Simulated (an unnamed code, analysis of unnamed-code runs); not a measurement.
# P_i (4-fold void) in BP (F-43m), charge −2

How does the lattice of BP (F-43m) respond to P_i (4-fold void) at charge −2, and which states lie at the filling edge? The model is a cell of 54 host atoms with 1 P put in.

Program: the unnamed code. Level of theory: plane-wave PAW DFT, PBE; relaxation and single points of a defect supercell at fixed charge in a uniform background. Results are calculated unless marked as measured.

**1. Starting point**

The cell holds 55 atoms: 27 B and 28 P. Cell: a = 9.648 Å, b = 9.648 Å, c = 9.648 Å, α = 60.0°, β = 60.0°, γ = 60.0°. It derives from BP (space group F-43m). Nearest the centre at fractional (0.750, 0.083, 0.750): P55 at 0.00 Å, B41 at 1.97 Å, B5 at 1.97 Å, B37 at 1.97 Å, B47 at 1.97 Å, P52 at 2.27 Å, P36 at 2.27 Å, P54 at 2.27 Å. The cell carries charge −2.

The host's dielectric constants go in as inputs: 9.31 for the electrons alone, 9.42 with the ions, computed on the host (DFPT, PBEsol, on the r2SCAN cell), and a cell off the functional's own equilibrium shifts the ionic part.

The cell's shortest repeat is 9.6 Å.

The run is spin-polarised, with the moment locked to 1 μB.

**2. Relaxing the atoms, PBE**

Each atom starts 0.05 Å or so off its site in a random direction: a symmetric start keeps its symmetry, and would miss off-centre moves and Jahn–Teller distortions. Forces are taken at the zone centre alone. The cell holds 2 electrons more than the neutral one, with a uniform background that keeps it neutral on the whole. The electron count is odd, so at least one spin is unpaired; this run locks the moment at 1 μB.

Input file qm2_M1.relax_smeared/input.yaml:

```yaml
crystal:
  lattice:
    - [0.0, 6.82214757, 6.82214757]
    - [6.82214757, 0.0, 6.82214757]
    - [6.82214757, 6.82214757, 0.0]
  atoms:
    - { symbol: B, position: [0.0, 0.0, 0.0] }
    - { symbol: P, position: [0.25, 0.25, 0.25] }
    - { symbol: B, position: [0.0, 0.0, 0.33333333] }
    - { symbol: P, position: [0.25, 0.25, 0.58333333] }
    - { symbol: B, position: [0.0, 0.0, 0.66666667] }
    - { symbol: P, position: [0.25, 0.25, 0.91666667] }
    - { symbol: B, position: [0.0, 0.33333333, 0.0] }
    - { symbol: P, position: [0.25, 0.58333333, 0.25] }
    - { symbol: B, position: [0.0, 0.33333333, 0.33333333] }
    - { symbol: P, position: [0.25, 0.58333333, 0.58333333] }
    - { symbol: B, position: [0.0, 0.33333333, 0.66666667] }
    - { symbol: P, position: [0.25, 0.58333333, 0.91666667] }
    - { symbol: B, position: [0.0, 0.66666667, 0.0] }
    - { symbol: P, position: [0.25, 0.91666667, 0.25] }
    - { symbol: B, position: [0.0, 0.66666667, 0.33333333] }
    - { symbol: P, position: [0.25, 0.91666667, 0.58333333] }
    - { symbol: B, position: [0.0, 0.66666667, 0.66666667] }
    - { symbol: P, position: [0.25, 0.91666667, 0.91666667] }
    - { symbol: B, position: [0.33333333, 0.0, 0.0] }
    - { symbol: P, position: [0.58333333, 0.25, 0.25] }
    - { symbol: B, position: [0.33333333, 0.0, 0.33333333] }
    - { symbol: P, position: [0.58333333, 0.25, 0.58333333] }
    - { symbol: B, position: [0.33333333, 0.0, 0.66666667] }
    - { symbol: P, position: [0.58333333, 0.25, 0.91666667] }
    - { symbol: B, position: [0.33333333, 0.33333333, 0.0] }
    - { symbol: P, position: [0.58333333, 0.58333333, 0.25] }
    - { symbol: B, position: [0.33333333, 0.33333333, 0.33333333] }
    - { symbol: P, position: [0.58333333, 0.58333333, 0.58333333] }
    - { symbol: B, position: [0.33333333, 0.33333333, 0.66666667] }
    - { symbol: P, position: [0.58333333, 0.58333333, 0.91666667] }
    - { symbol: B, position: [0.33333333, 0.66666667, 0.0] }
    - { symbol: P, position: [0.58333333, 0.91666667, 0.25] }
    - { symbol: B, position: [0.33333333, 0.66666667, 0.33333333] }
    - { symbol: P, position: [0.58333333, 0.91666667, 0.58333333] }
    - { symbol: B, position: [0.33333333, 0.66666667, 0.66666667] }
    - { symbol: P, position: [0.58333333, 0.91666667, 0.91666667] }
    - { symbol: B, position: [0.66666667, 0.0, 0.0] }
    - { symbol: P, position: [0.91666667, 0.25, 0.25] }
    - { symbol: B, position: [0.66666667, 0.0, 0.33333333] }
    - { symbol: P, position: [0.91666667, 0.25, 0.58333333] }
    - { symbol: B, position: [0.66666667, 0.0, 0.66666667] }
    - { symbol: P, position: [0.91666667, 0.25, 0.91666667] }
    - { symbol: B, position: [0.66666667, 0.33333333, 0.0] }
    - { symbol: P, position: [0.91666667, 0.58333333, 0.25] }
    - { symbol: B, position: [0.66666667, 0.33333333, 0.33333333] }
    - { symbol: P, position: [0.91666667, 0.58333333, 0.58333333] }
    - { symbol: B, position: [0.66666667, 0.33333333, 0.66666667] }
    - { symbol: P, position: [0.91666667, 0.58333333, 0.91666667] }
    - { symbol: B, position: [0.66666667, 0.66666667, 0.0] }
    - { symbol: P, position: [0.91666667, 0.91666667, 0.25] }
    - { symbol: B, position: [0.66666667, 0.66666667, 0.33333333] }
    - { symbol: P, position: [0.91666667, 0.91666667, 0.58333333] }
    - { symbol: B, position: [0.66666667, 0.66666667, 0.66666667] }
    - { symbol: P, position: [0.91666667, 0.91666667, 0.91666667] }
    - { symbol: P, position: [0.75, 0.083333, 0.75] }
  host:
    repeats: [3, 3, 3]
    atoms:
      - { symbol: B, position: [0.0, 0.0, 0.0] }
      - { symbol: P, position: [0.75, 0.75, 0.75] }
total_charge: -2
basis:
  ecutwfc: 420
  xc_grid: 2
hamiltonian:
  xc: pbe
  pseudopotentials: { kind: paw, paw: { folder: soft_1 } }
kpoints:
  mp_grid: { grid: [1, 1, 1] }
magnetization:
  spin_polarized: true
  initial_magnetization: 1
  spin_locking: { lock_magnetization: hard }
scf:
  occupations: { method: fermi_dirac, width: 0.01 }
  max_iter: 80
output:
  forces: true
  charged_corrections:
    epsilon: 9.31
    static_epsilon: 9.42
    defect_position: [0.75, 0.083333, 0.75]
relax:
  f_tol: 0.01
  max_steps: 80
  random_displacement: { amplitude: 0.05, seed: 5218 }
checkpoint:
  write: "../qm2_M1.relax_smeared.run"
  compress: false
  write_wavefunctions: true
  write_every: 100000
```

The run is started by

```console
dft run input.yaml --threads 4 --pin off --max-ram 7536MiB --backend cpu --events-out ev --progress --plain --runs-dir out
```

Numbers of over 12 decimals in the logs are rounded to 6 here.

Log:

```text
[... repeated set-up lines and file paths are left out, and long positions are rounded to six places ...]
Engine: dft, aarch64-unknown-linux-gnu
Pseudopotentials: kind: paw
Pseudopotential: B, paw, valence charge 3, recommended cutoff 420 eV (normal), soft_1/B.paw
Pseudopotential: P, paw, valence charge 5, recommended cutoff 420 eV (normal), soft_1/P.paw
Functional definition: PBE
  parameter kappa = 0.804
  parameter beta = 0.066725
  exchange = pbe_x(kappa = kappa, mu = beta*pi^2/3)
  correlation = pbe_c(beta = beta)
Crystal: 55 atoms, lattice volume = 635.029 Å³
Basis set: ecut = 420 eV, 12339 PW (Γ), exchange–correlation on 144×144×144 points (8 copies of the dense FFT grid, shifted against one another)
Bands: 167, of which v1, the nominal top of the filled ones, is band 112 counted from 1 (111 counted from 0)
Symmetry: 1 space group operations
k-points: 1
Non-local potential: B, projectors of the file, l = 0: 2, l = 1: 2, l = 2: 1
Non-local potential: P, projectors of the file, l = 0: 2, l = 1: 2, l = 2: 1
PAW form: soft (Blöchl's): semilocal exchange-correlation on the pseudo side does not see the compensation charge
PAW one-centre angular grid: B, 110 points (default); XC on 64 Gauss nodes
PAW one-centre angular grid: P, 110 points (default); XC on 64 Gauss nodes
Initial density: superposition of atomic densities (chi_scale 0.1, normalization cell)
Starting moments: Σ|m| = 1 μB on 55 of 55 sites
Initial wavefunctions: pseudopotential atomic-orbital guess
Functional: x = pbe(κ = 0.804, μ = 0.219515), c = pbe(β = 0.066725)
SCF iter   1: F=—  HF=-25363.368504 eV  |F-HF|=—  |Δ(HF+E_count)|=         —  Δρ=4.65e-2 (↑4.60e-2 ↓4.65e-2)  dr2=6.16e1  dr2_m=6.92e-3  M=1.000 μB ∫|m|=1.000 μB  β_m=0.30  ethr=3.10e-3  ⟨swp⟩=8.0  Hψ=1734  notcnv=0  defer=16
preconditioner: auto → Resta (q_TF=auto, 2.292 Å⁻¹)  ε∞=5.3  [insulator: Δε(μ)=0.041 eV  Ē_g=10.557 eV  σ=0.010 eV  W_gap=0.77  n_scr=136 (ndim 8)  ℏωp=22.0 eV  f_vac=0.000  D(μ)=21.26/eV (n_scr^D=168)  ε∞_Penn≈5.3]
spin=Collinear: Resta preconditioning applied to the charge; magnetization (m = ρ↑ − ρ↓) channel mixes plain (no charge-response kernel on spin).
SCF iter   2: F=—  HF=-25351.627552 eV  |F-HF|=—  |Δ(HF+E_count)|=    1.17e1  Δρ=3.10e-2 (↑3.06e-2 ↓3.10e-2)  dr2=2.59e1  dr2_m=4.78e-3  M=1.000 μB ∫|m|=1.005 μB  β_m=0.57  ethr=3.10e-3  ⟨swp⟩=2.0  Hψ=561  notcnv=0  defer=97
SCF iter   3: F=—  HF=-25343.602543 eV  |F-HF|=—  |Δ(HF+E_count)|=    8.03e0  Δρ=6.13e-3 (↑5.96e-3 ↓6.13e-3)  dr2=1.17e0  dr2_m=6.21e-4  M=1.000 μB ∫|m|=1.054 μB  β_m=0.71  ethr=3.10e-3  ⟨swp⟩=3.0  Hψ=485  notcnv=0  defer=97
SCF iter   4: F=—  HF=-25343.561790 eV  |F-HF|=—  |Δ(HF+E_count)|=   4.08e-2  Δρ=3.08e-3 (↑3.08e-3 ↓3.04e-3)  dr2=1.11e0  dr2_m=1.31e-3  M=1.000 μB ∫|m|=1.110 μB  β_m=0.59  ethr=5.24e-4  ⟨swp⟩=4.0  Hψ=636  notcnv=0  defer=93
SCF iter   5: F=—  HF=-25343.476064 eV  |F-HF|=—  |Δ(HF+E_count)|=   8.57e-2  Δρ=9.91e-4 (↑9.42e-4 ↓9.91e-4)  dr2=2.10e-2  dr2_m=2.52e-4  M=1.000 μB ∫|m|=1.126 μB  β_m=0.76  ethr=4.97e-4  ⟨swp⟩=2.0  Hψ=321  notcnv=0  defer=93
SCF iter   6: F=—  HF=-25343.495691 eV  |F-HF|=—  |Δ(HF+E_count)|=   1.96e-2  Δρ=4.52e-4 (↑4.52e-4 ↓4.03e-4)  dr2=6.82e-3  dr2_m=1.34e-4  M=1.000 μB ∫|m|=1.165 μB  β_m=0.80  ethr=9.42e-6  ⟨swp⟩=4.0  Hψ=496  notcnv=0  defer=93
SCF iter   7: F=—  HF=-25343.498835 eV  |F-HF|=—  |Δ(HF+E_count)|=   3.14e-3  Δρ=1.90e-4 (↑1.30e-4 ↓1.90e-4)  dr2=7.24e-4  dr2_m=7.46e-5  M=1.000 μB ∫|m|=1.203 μB  β_m=0.86  ethr=3.06e-6  ⟨swp⟩=2.0  Hψ=417  notcnv=0  defer=93
SCF iter   8: F=—  HF=-25343.499588 eV  |F-HF|=—  |Δ(HF+E_count)|=   7.53e-4  Δρ=1.08e-4 (↑9.39e-5 ↓1.08e-4)  dr2=1.37e-4  dr2_m=4.50e-5  M=1.000 μB ∫|m|=1.229 μB  β_m=0.93  ethr=3.25e-7  ⟨swp⟩=2.0  Hψ=557  notcnv=0  defer=93
SCF iter   9: F=—  HF=-25343.499805 eV  |F-HF|=—  |Δ(HF+E_count)|=   2.17e-4  Δρ=9.49e-5 (↑7.44e-5 ↓9.49e-5)  dr2=9.41e-5  dr2_m=3.44e-5  M=1.000 μB ∫|m|=1.256 μB  β_m=0.96  ethr=6.15e-8  ⟨swp⟩=3.0  Hψ=471  notcnv=0  defer=93
SCF iter  10: F=—  HF=-25343.500032 eV  |F-HF|=—  |Δ(HF+E_count)|=   2.27e-4  Δρ=6.29e-5 (↑5.67e-5 ↓6.29e-5)  dr2=3.82e-5  dr2_m=1.80e-5  M=1.000 μB ∫|m|=1.296 μB  β_m=0.98  ethr=4.22e-8  ⟨swp⟩=3.0  Hψ=471  notcnv=0  defer=93
SCF iter  11: F=—  HF=-25343.500212 eV  |F-HF|=—  |Δ(HF+E_count)|=   1.79e-4  Δρ=4.18e-5 (↑3.96e-5 ↓4.18e-5)  dr2=2.23e-5  dr2_m=7.84e-6  M=1.000 μB ∫|m|=1.347 μB  β_m=0.99  ethr=1.71e-8  ⟨swp⟩=3.0  Hψ=689  notcnv=0  defer=93
SCF iter  12: F=—  HF=-25343.500260 eV  |F-HF|=—  |Δ(HF+E_count)|=   4.84e-5  Δρ=3.26e-5 (↑2.99e-5 ↓3.26e-5)  dr2=7.47e-6  dr2_m=4.92e-6  M=1.000 μB ∫|m|=1.365 μB  β_m=1.00  ethr=1.00e-8  ⟨swp⟩=3.0  Hψ=471  notcnv=0  defer=93
SCF iter  13: F=—  HF=-25343.500296 eV  |F-HF|=—  |Δ(HF+E_count)|=   3.64e-5  Δρ=2.44e-5 (↑2.33e-5 ↓2.44e-5)  dr2=4.84e-6  dr2_m=2.90e-6  M=1.000 μB ∫|m|=1.381 μB  β_m=1.00  ethr=1.12e-9  ⟨swp⟩=6.0  Hψ=1180  notcnv=0
SCF iter  14: F=—  HF=-25343.500334 eV  |F-HF|=—  |Δ(HF+E_count)|=   3.77e-5  Δρ=1.72e-5 (↑1.09e-5 ↓1.72e-5)  dr2=5.61e-6  dr2_m=8.52e-7  M=1.000 μB ∫|m|=1.408 μB  β_m=1.00  ethr=2.17e-9  ⟨swp⟩=4.0  Hψ=696  notcnv=0  defer=93
SCF iter  15: F=—  HF=-25343.500343 eV  |F-HF|=—  |Δ(HF+E_count)|=   8.88e-6  Δρ=8.65e-6 (↑8.23e-6 ↓8.65e-6)  dr2=2.00e-6  dr2_m=2.75e-7  M=1.000 μB ∫|m|=1.423 μB  β_m=1.00  ethr=1.12e-9  ⟨swp⟩=3.0  Hψ=1268  notcnv=0
SCF iter  16: F=—  HF=-25343.500345 eV  |F-HF|=—  |Δ(HF+E_count)|=   2.03e-6  Δρ=5.45e-6 (↑3.88e-6 ↓5.45e-6)  dr2=6.21e-7  dr2_m=8.54e-8  M=1.000 μB ∫|m|=1.428 μB  β_m=1.00  ethr=8.95e-10  ⟨swp⟩=5.0  Hψ=958  notcnv=0
SCF iter  17: F=—  HF=-25343.500346 eV  |F-HF|=—  |Δ(HF+E_count)|=   5.70e-7  Δρ=3.18e-6 (↑2.75e-6 ↓3.18e-6)  dr2=2.70e-7  dr2_m=3.48e-8  M=1.000 μB ∫|m|=1.429 μB  β_m=0.94  ethr=2.78e-10  ⟨swp⟩=4.0  Hψ=861  notcnv=0
SCF iter  18: F=—  HF=-25343.500346 eV  |F-HF|=—  |Δ(HF+E_count)|=   1.98e-7  Δρ=1.75e-6 (↑1.16e-6 ↓1.75e-6)  dr2=3.10e-8  dr2_m=1.00e-8  M=1.000 μB ∫|m|=1.430 μB  β_m=0.97  ethr=1.21e-10  ⟨swp⟩=4.0  Hψ=793  notcnv=0
SCF iter  19: F=-25343.500346 eV  HF=-25343.500346 eV  |F-HF|=3.48e-9  |Δ(HF+E_count)|=   8.32e-8  Δρ=7.10e-7 (↑7.10e-7 ↓6.16e-7)  dr2=3.25e-9  dr2_m=2.26e-9  M=1.000 μB ∫|m|=1.431 μB  ethr=1.39e-11  ⟨swp⟩=3.5  Hψ=789  notcnv=0
SCF 1 converged in 19 iterations: F = -25343.500346 eV  dr2 = 3.25e-9
  greatest PAW one-centre occupation: 0.842 electrons in one spin orbital (limit 2), on the P atom at site 54 (counted from 0), in its partial waves of l = 0
[...]
relax step  13: F+E_penalty+E_count = -25349.29897026 eV  Δ(F+E_penalty+E_count) = -6.866e-2 eV  max|allowed force component| = 5.606e-1 eV/Å  Δτ_max = 0.1463 Å  (6 SCF iters, dr2 threshold 1.00e-4 eV, accepted)
relax step  14: F+E_penalty+E_count = -25349.35510105 eV  Δ(F+E_penalty+E_count) = -5.613e-2 eV  max|allowed force component| = 2.372e-1 eV/Å  Δτ_max = 0.0729 Å  (6 SCF iters, dr2 threshold 1.00e-4 eV, accepted)
relax step  15: F+E_penalty+E_count = -25349.36429076 eV  Δ(F+E_penalty+E_count) = -9.190e-3 eV  max|allowed force component| = 2.040e-1 eV/Å  Δτ_max = 0.0561 Å  (7 SCF iters, dr2 threshold 1.01e-5 eV, accepted)
relax step  16: F+E_penalty+E_count = -25349.36951468 eV  Δ(F+E_penalty+E_count) = -5.224e-3 eV  max|allowed force component| = 2.934e-2 eV/Å  Δτ_max = 0.0165 Å  (6 SCF iters, dr2 threshold 7.45e-6 eV, accepted)
relax step  17: F+E_penalty+E_count = -25349.36982028 eV  Δ(F+E_penalty+E_count) = -3.056e-4 eV  max|allowed force component| = 2.042e-2 eV/Å  Δτ_max = 0.0029 Å  (7 SCF iters, accepted)
SCF iter   1: F=—  HF=-25349.369526 eV  |F-HF|=—  |Δ(HF+E_count)|=         —  Δρ=5.72e-5 (↑5.72e-5 ↓5.67e-5)  dr2=1.00e-4  dr2_m=4.20e-7  M=1.000 μB ∫|m|=1.130 μB  β_m=0.30  ethr=5.37e-7  ⟨swp⟩=4.0  Hψ=784  notcnv=0  defer=98
SCF iter   2: F=—  HF=-25349.369521 eV  |F-HF|=—  |Δ(HF+E_count)|=   5.16e-6  Δρ=4.00e-5 (↑4.00e-5 ↓3.93e-5)  dr2=4.22e-5  dr2_m=2.60e-7  M=1.000 μB ∫|m|=1.130 μB  β_m=0.60  ethr=4.49e-8  ⟨swp⟩=2.0  Hψ=396  notcnv=0  defer=98
SCF iter   3: F=—  HF=-25349.369918 eV  |F-HF|=—  |Δ(HF+E_count)|=   3.96e-4  Δρ=6.34e-6 (↑6.34e-6 ↓4.97e-6)  dr2=7.57e-7  dr2_m=3.42e-8  M=1.000 μB ∫|m|=1.130 μB  β_m=0.73  ethr=1.89e-8  ⟨swp⟩=2.0  Hψ=405  notcnv=0  defer=98
iter 4 did not close the SCF: its close was put off for a magnetic moment that had not settled (scf_convergence_deferred on its scf_iter line)
SCF iter   4: F=-25349.369918 eV  HF=-25349.369918 eV  |F-HF|=2.23e-8  |Δ(HF+E_count)|=   1.13e-7  Δρ=2.63e-6 (↑2.63e-6 ↓1.35e-6)  dr2=8.52e-8  dr2_m=9.12e-9  M=1.000 μB ∫|m|=1.130 μB  β_m=0.87  ethr=4.48e-11  ⟨swp⟩=5.0  Hψ=1005  notcnv=0
iter 5 did not close the SCF: its close was put off for a magnetic moment that had not settled (scf_convergence_deferred on its scf_iter line)
SCF iter   5: F=-25349.369918 eV  HF=-25349.369918 eV  |F-HF|=2.25e-9  |Δ(HF+E_count)|=   5.04e-8  Δρ=1.03e-6 (↑1.03e-6 ↓4.39e-7)  dr2=1.55e-8  dr2_m=1.42e-9  M=1.000 μB ∫|m|=1.130 μB  β_m=0.93  ethr=3.82e-11  ⟨swp⟩=2.0  Hψ=869  notcnv=0
SCF iter   6: F=-25349.369918 eV  HF=-25349.369918 eV  |F-HF|=5.49e-10  |Δ(HF+E_count)|=   1.01e-8  Δρ=3.14e-7 (↑3.14e-7 ↓1.78e-7)  dr2=2.27e-9  dr2_m=9.19e-11  M=1.000 μB ∫|m|=1.130 μB  ethr=6.96e-12  ⟨swp⟩=2.0  Hψ=812  notcnv=0
SCF 18 converged in 6 iterations: F = -25349.369918 eV  dr2 = 2.27e-9
relax step  18: F+E_penalty+E_count = -25349.36991792 eV  Δ(F+E_penalty+E_count) = -9.763e-5 eV  max|allowed force component| = 4.842e-3 eV/Å  Δτ_max = 0.0013 Å  (6 SCF iters, accepted)
NSCF: frozen V_eff on 1 k-points
the band table was solved once a step of the walk had ended and its energy, with any forces and stress, was formed, with the checks that follow a solve (1875 applications of the Hamiltonian). They found nothing against the state; [...]
SCF converged after 6 iterations
Stability checked in part: among states of this total moment the steps that led to this state did not find it unstable. No probe was made; neither looks for a lower state of another moment (fixed_total_moment; see scf.lower_state_search)
Magnetization: 1.0000 μB (112.0000 up, 111.0000 down)
Absolute magnetization: 1.1358 μB (∫|ρ↑−ρ↓|, with the PAW one-centre terms)
Spin contamination: 0.0009 ħ² per cell (⟨S²⟩ above its minimum at these occupations)
Per-site moments (μB) at R_I (Å): [(0.00256659, 0.810997), (0.00346108, 0.810949), (0.00419325, 0.811553), [... 52 left out ...]
Free energy (F): -25349.369918 eV
Harris-Foulkes:  -25349.369918 eV  (|F-HF|=5.49e-10)
Internal energy: -25349.368976 eV  (E = F + TS)
E sigma→0 (E₀):  -25349.369447 eV
Entropy (-TS):   -0.000942 eV (-0.017 meV/atom)
Fermi energy:    10.629949 (↑ 10.630833, ↓ 10.128713) eV
--- Per-component energies (eV) ---
  E_band       = 697.491110
  E_kinetic    = 3442.319454
  E_local      = -1756.949149  (includes V_loc(G=0)·N_el)
  E_nonlocal   = 1106.240574
  E_hartree    = 515.146594
  E_xc         = -2994.350852
  E_vxc        = -2838.594731  (∫ρ·V_xc dr)
  E_paw        = -17740.942367  (= ΣΔE_a)
  E_vpaw       = -285.818602  (= ΣTr[D̂ρ^β])
  E_aug_tail   = 0.000167  (compensation charges beyond the density's cutoff)
  E_ewald      = -7920.833397
  E_smearing   = -0.000942  (= −TS)
  E_closure    = -0.000000  (closes the sum)
  E_deformation_potential = -33.008608  (in the stress; not in F)
  Σ components = -25349.369918   (vs F -25349.369918, Δ=0.00e0)
--- Forces (eV/Å), atoms counted from 1 ---
  atom   1  B     -0.00079978    -0.00026283     0.00098931
  atom   2  P      0.00052079    -0.00227315     0.00073867
  [... 2 atoms left out ...]
  atom   5  B      0.00100468     0.00174196     0.00001390
  [... 16 atoms left out ...]
  atom  22  P      0.00292017     0.00076984    -0.00124932
  [... 13 atoms left out ...]
  atom  36  P      0.00268995    -0.00115835     0.00312011
  atom  37  B     -0.00213670     0.00000606    -0.00085326
  [... 2 atoms left out ...]
  atom  40  P      0.00089699    -0.00061019    -0.00197194
  atom  41  B      0.00213244    -0.00139207    -0.00058581
  [... 5 atoms left out ...]
  atom  47  B      0.00324447     0.00307503    -0.00068421
  [... 4 atoms left out ...]
  atom  52  P     -0.00056373    -0.00230029     0.00080041
  [... 1 atom left out ...]
  atom  54  P      0.00129743    -0.00131860     0.00000011
  atom  55  P     -0.00159435     0.00181471    -0.00180717
  max |Σ_I F_I| component: 6.20e-6 eV/Å
--- Charged-cell corrections in eV (Makov–Payne, q = -2.000 e, ε = 9.420) ---
  F (periodic)     = -25349.369918  (uncorrected; the corrections below are reported, never added to it)
  E_corr1          = +1.027321  (monopole, q²α_M/2εL)
  F Makov-Payne    = -25348.342597  (F + E_corr1; no measured alignment; for a localised charge, not one spread in a band: unchecked)
  no potential alignment in this run, which stands beside a crystal: run the host's input off dft write-host-input, and read the two finished runs by dft place-levels (neither reads a slab, a wire or a sheet, whose cell leaves a vacuum)
--- Band table (eV) ---
  k-point 0 ↑: bands = ["-6.2667", "-4.8775", "-4.6832", "-4.2743", [... 159 left out ...] "16.9551", "17.2666", "17.3206", "17.3466"]
  k-point 0 ↓: bands = ["-6.2375", "-4.8488", "-4.6464", "-4.2517", [... 159 left out ...] "17.0004", "17.2902", "17.3431", "17.3805"]
--- Relaxed structure (18 steps of the walk, 17 accepted, 0 SCFs on fresh bases) ---
  F+E_penalty+E_count = -25349.36991792 eV   max|allowed force component| = 4.842e-3 eV/Å
  atoms:
    - { symbol: B, position: [0.004917, -0.004618, 0.003821] }
    - { symbol: P, position: [0.253463, 0.245038, 0.250003] }
    [... 2 atoms left out ...]
    - { symbol: B, position: [0.007925, -0.007974, 0.671092] }
    [... 16 atoms left out ...]
    - { symbol: P, position: [0.520246, 0.369440, 0.515824] }
    [... 13 atoms left out ...]
    - { symbol: P, position: [0.591953, 0.902504, 0.925778] }
    - { symbol: B, position: [0.674424, -0.007932, 0.005109] }
    [... 2 atoms left out ...]
    - { symbol: P, position: [0.929741, 0.240955, 0.589437] }
    - { symbol: B, position: [0.685256, -0.029939, 0.680295] }
    [... 5 atoms left out ...]
    - { symbol: B, position: [0.690785, 0.321676, 0.688640] }
    [... 4 atoms left out ...]
    - { symbol: P, position: [0.925203, 0.909404, 0.587154] }
    [... 1 atom left out ...]
    - { symbol: P, position: [0.922309, 0.909902, 0.921244] }
    - { symbol: P, position: [0.600256, 0.175307, 0.710039] }
```

Run time: 99 s. Hardware: 4 threads of Arm Neoverse V2, shared host; peak memory 1 GiB.

(Continued in part 2 of 2.)

[Logs are printed without paths, hosts, clocks, repeated set-up lines and the standing remarks that a program may print on its own settings, such as how far it seeks lower states.]

[Hosts, paths, dates, database ids (printed as entryN), source tags and the programs' standing remarks are cut or masked in the printed files.]

[A defect's name tells the site on which it was built; relaxed atoms can leave that site.]

[For some hosts the program warned that the k-mesh of the response run may be too coarse for force constants and the static dielectric constant; such warnings are not shown here.]
